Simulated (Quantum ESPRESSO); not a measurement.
**KMnAs: where do free moments turn?**

Wanted: energies and final angles of several spin textures of KMnAs

Program: Quantum ESPRESSO 7.5. Level of theory: LDA; plane waves with GBRV 1.5 LDA potentials, no spin-orbit coupling. Results are calculated unless marked as measured.

Report form: the programs' logs are mostly left out.

## Step 1: Set-up

The structure is tetragonal, space group P4/nmm (No. 129). The conventional cell has a = 4.372 Å, b = 4.372 Å, c = 7.975 Å, α = 90.00°, β = 90.00°, γ = 90.00°. K has 6 As at 3.40 to 4.13 Å and 4 Mn at 3.53 Å and 4 K at 3.94 Å nearest. Mn has 4 As at 2.58 Å and 4 Mn at 3.09 Å and 4 K at 3.53 Å nearest. As has 4 Mn at 2.58 Å and 6 K at 3.40 to 4.13 Å and 4 As at 4.12 Å nearest. Farther neighbours are not listed.

The cell comes from Materials Project 2023-11-01, a database of computed structures, and need not be the stable phase.

## Step 2: Start 1: collinear parallel

File pw.in:

```
&CONTROL
  calculation = 'scf'
  prefix = 'pwscf'
  outdir = './tmp'
  pseudo_dir = './pseudo'
  disk_io = 'nowf'
/
&SYSTEM
  ibrav = 0
  celldm(1) = 8
  nat = 6
  ntyp = 3
  ecutwfc = 34
  ecutrho = 238
  nbnd = 78
  occupations = 'smearing'
  smearing = 'fd'
  degauss = 0.00999582
  noncolin = .true.
  starting_magnetization(1) = 0
  starting_magnetization(2) = 0.2333
  angle1(2) = 0
  angle2(2) = 0
  starting_magnetization(3) = 0
/
&ELECTRONS
  conv_thr = 1.2d-08
  electron_maxstep = 150
  mixing_beta = 0.3
/
ATOMIC_SPECIES
K      39.0983 k_lda_v1.4.uspp.F.UPF
Mn     54.9380 mn_lda_v1.5.uspp.F.UPF
As     74.9216 as_lda_v1.uspp.F.UPF
CELL_PARAMETERS alat
   1.0327039104112    0.0000000000000    0.0000000000000
   0.0000000000000    1.0327039104112    0.0000000000000
   0.0000000000000    0.0000000000000    1.8837335668688
ATOMIC_POSITIONS crystal
K       0.5000000000    0.0000000000    0.6528580000
K       0.0000000000    0.5000000000    0.3471420000
Mn      0.5000000000    0.5000000000    0.0000000000
Mn      0.0000000000    0.0000000000    0.0000000000
As      0.5000000000    0.0000000000    0.1707350000
As      0.0000000000    0.5000000000    0.8292650000
K_POINTS automatic
4 4 3 0 0 0
```

Run with:

```console
$ OMP_NUM_THREADS=1 mpirun -n 4 pw.x -nk 4 -in pw.in > pw.out
```

Run time: 2.1 min. Hardware: 4 MPI ranks of Intel Xeon Platinum 8259CL at 2.50GHz (Skylake/Cascade Lake), shared host; peak memory 0.85 GiB.

Spin moment in the atom's sphere by atom:

```
atom  x (μB)  y (μB)  z (μB)  size
  K1    0.00    0.00    0.04  0.04
  K2    0.00    0.00    0.04  0.04
 Mn3    0.00    0.00    3.47  3.47
 Mn4    0.00    0.00    3.47  3.47
 As5    0.00    0.00   -0.04  0.04
 As6    0.00    0.00   -0.04  0.04
```

Read from the output:

```yaml
smearing_term_ts: 0.2670 eV
magnetization: 0, 0, 7.726 μB
absolute_magnetization: 7.982 μB
final_state: ferromagnetic
```

## Step 3: Start 2: random 2

Edit pw.in of step 2 so:

```diff
@@ -11,3 +11,3 @@
   nat = 6
-  ntyp = 3
+  ntyp = 4
   ecutwfc = 34
@@ -20,6 +20,10 @@
   starting_magnetization(1) = 0
-  starting_magnetization(2) = 0.2333
-  angle1(2) = 0
-  angle2(2) = 0
-  starting_magnetization(3) = 0
+  starting_magnetization(2) = 0.2334
+  angle1(2) = 102.295
+  angle2(2) = -159.266
+  starting_magnetization(3) = 0.2334
+  angle1(3) = 30.014
+  angle2(3) = -9.782
+  starting_magnetization(4) = 0
+  nosym = .true.
 /
@@ -32,3 +36,4 @@
 K      39.0983 k_lda_v1.4.uspp.F.UPF
-Mn     54.9380 mn_lda_v1.5.uspp.F.UPF
+Mn1    54.9380 mn_lda_v1.5.uspp.F.UPF
+Mn2    54.9380 mn_lda_v1.5.uspp.F.UPF
 As     74.9216 as_lda_v1.uspp.F.UPF
@@ -41,4 +46,4 @@
 K       0.0000000000    0.5000000000    0.3471420000
-Mn      0.5000000000    0.5000000000    0.0000000000
-Mn      0.0000000000    0.0000000000    0.0000000000
+Mn1     0.5000000000    0.5000000000    0.0000000000
+Mn2     0.0000000000    0.0000000000    0.0000000000
 As      0.5000000000    0.0000000000    0.1707350000
```

It took 8.9 min on 4 MPI ranks; peak memory 1.1 GiB.

Spin moment in the atom's sphere by atom:

```
atom  x (μB)  y (μB)  z (μB)  size
  K1    0.00    0.00    0.00  0.00
  K2    0.00    0.00    0.00  0.00
 Mn3   -2.77   -0.51   -2.13  3.53
 Mn4    2.78    0.52    2.12  3.53
 As5    0.00    0.00    0.00  0.00
 As6    0.00    0.00    0.00  0.00
```

Read from the output:

```yaml
smearing_term_ts: 0.06852 eV
magnetization: 0.002, 0.002, -0.003 μB
absolute_magnetization: 7.888 μB
final_state: antiferromagnetic
```

## Step 4: Start 3: two sublattices 90 degrees apart

Edit pw.in of step 3 so:

```diff
@@ -20,10 +20,9 @@
   starting_magnetization(1) = 0
-  starting_magnetization(2) = 0.2334
-  angle1(2) = 102.295
-  angle2(2) = -159.266
-  starting_magnetization(3) = 0.2334
-  angle1(3) = 30.014
-  angle2(3) = -9.782
+  starting_magnetization(2) = 0.2333
+  angle1(2) = 90
+  angle2(2) = 0
+  starting_magnetization(3) = 0.2333
+  angle1(3) = 90
+  angle2(3) = 90
   starting_magnetization(4) = 0
-  nosym = .true.
 /
```

Wall time 6.9 min (4 MPI ranks); peak memory 1 GiB; 28 min of CPU time.

Spin moment in the atom's sphere by atom:

```
atom  x (μB)  y (μB)  z (μB)  size
  K1    0.00    0.00    0.00  0.00
  K2    0.00    0.00    0.00  0.00
 Mn3    2.50   -2.50    0.00  3.53
 Mn4   -2.50    2.50    0.00  3.53
 As5    0.00    0.00    0.00  0.00
 As6    0.00    0.00    0.00  0.00
```

This step gave:

```
smearing term TS       : 0.06854 eV
magnetization          : 0.002, 0.002, 0 μB
absolute magnetization : 7.887 μB
final state            : antiferromagnetic
```

## Step 5: Start 4: random 1

Edit pw.in of step 4 so:

```diff
@@ -20,9 +20,10 @@
   starting_magnetization(1) = 0
-  starting_magnetization(2) = 0.2333
-  angle1(2) = 90
-  angle2(2) = 0
+  starting_magnetization(2) = 0.2334
+  angle1(2) = 167.133
+  angle2(2) = 56.167
   starting_magnetization(3) = 0.2333
-  angle1(3) = 90
-  angle2(3) = 90
+  angle1(3) = 106.92
+  angle2(3) = 130.166
   starting_magnetization(4) = 0
+  nosym = .true.
 /
```

Wall time 13 min (4 MPI ranks); peak memory 1.1 GiB; 51 min of CPU time.

Spin moment in the atom's sphere by atom:

```
atom  x (μB)  y (μB)  z (μB)  size
  K1    0.00    0.00    0.00  0.00
  K2    0.00    0.00    0.00  0.00
 Mn3    2.28   -1.68   -2.11  3.53
 Mn4   -2.28    1.68    2.11  3.53
 As5    0.00    0.00    0.00  0.00
 As6    0.00    0.00    0.00  0.00
```

Numbers from this step:

```yaml
smearing_term_ts: 0.06852 eV
magnetization: -0.001, 0.002, -0.003 μB
absolute_magnetization: 7.888 μB
final_state: antiferromagnetic
```

## Step 6: The textures together

Textures, by row:

```
                           start        final state  energy over the lowest (meV a seeded atom)  smallest moment (μB)  largest moment (μB)  net moment (μB a cell)  angles to the first moment (degrees)
              collinear parallel      ferromagnetic                                       334.9                 3.469                3.469                   7.726                                     0
                        random 2  antiferromagnetic                                           0                 3.534                3.534                 0.00385                                   180
two sublattices 90 degrees apart  antiferromagnetic                                    0.002585                 3.534                3.534                  0.0027                                   180
                        random 1  antiferromagnetic                                           0                 3.534                3.534                0.003828                                   180
```

## Step 7: Results

```
lowest start    : random 2, two sublattices 90 degrees apart and random 1
its final state : antiferromagnetic
its moments     : 3.53 μB
its net moment  : 0.00385 μB a cell
```

In words: No finished start ends non-collinear. The mesh is coarse, so differences of some ten meV can be noise where moments are itinerant. Without spin–orbit coupling only the angles between moments matter. The cell holds only so many moments, so longer spirals cannot form in it. Energies are free energies at an electronic temperature of 1580 K, which lowers moments and differences where the moments are itinerant. The cutoff lies under the 40 Ry that these files are usually run at.

[Logs and program files are shortened in this print: banners, set-up blocks, solver, clock and traceback lines can be left out without a mark of their own.]

[Logs are printed without paths, hosts, clocks, repeated set-up lines and the standing remarks that a program may print on its own settings, such as how far it seeks lower states.]

[Hosts, paths, dates, database ids (printed as entryN), source tags and the programs' standing remarks are cut or masked in the printed files.]

[Where a cell is said to come from a database of computed structures, the database is the Materials Project.]
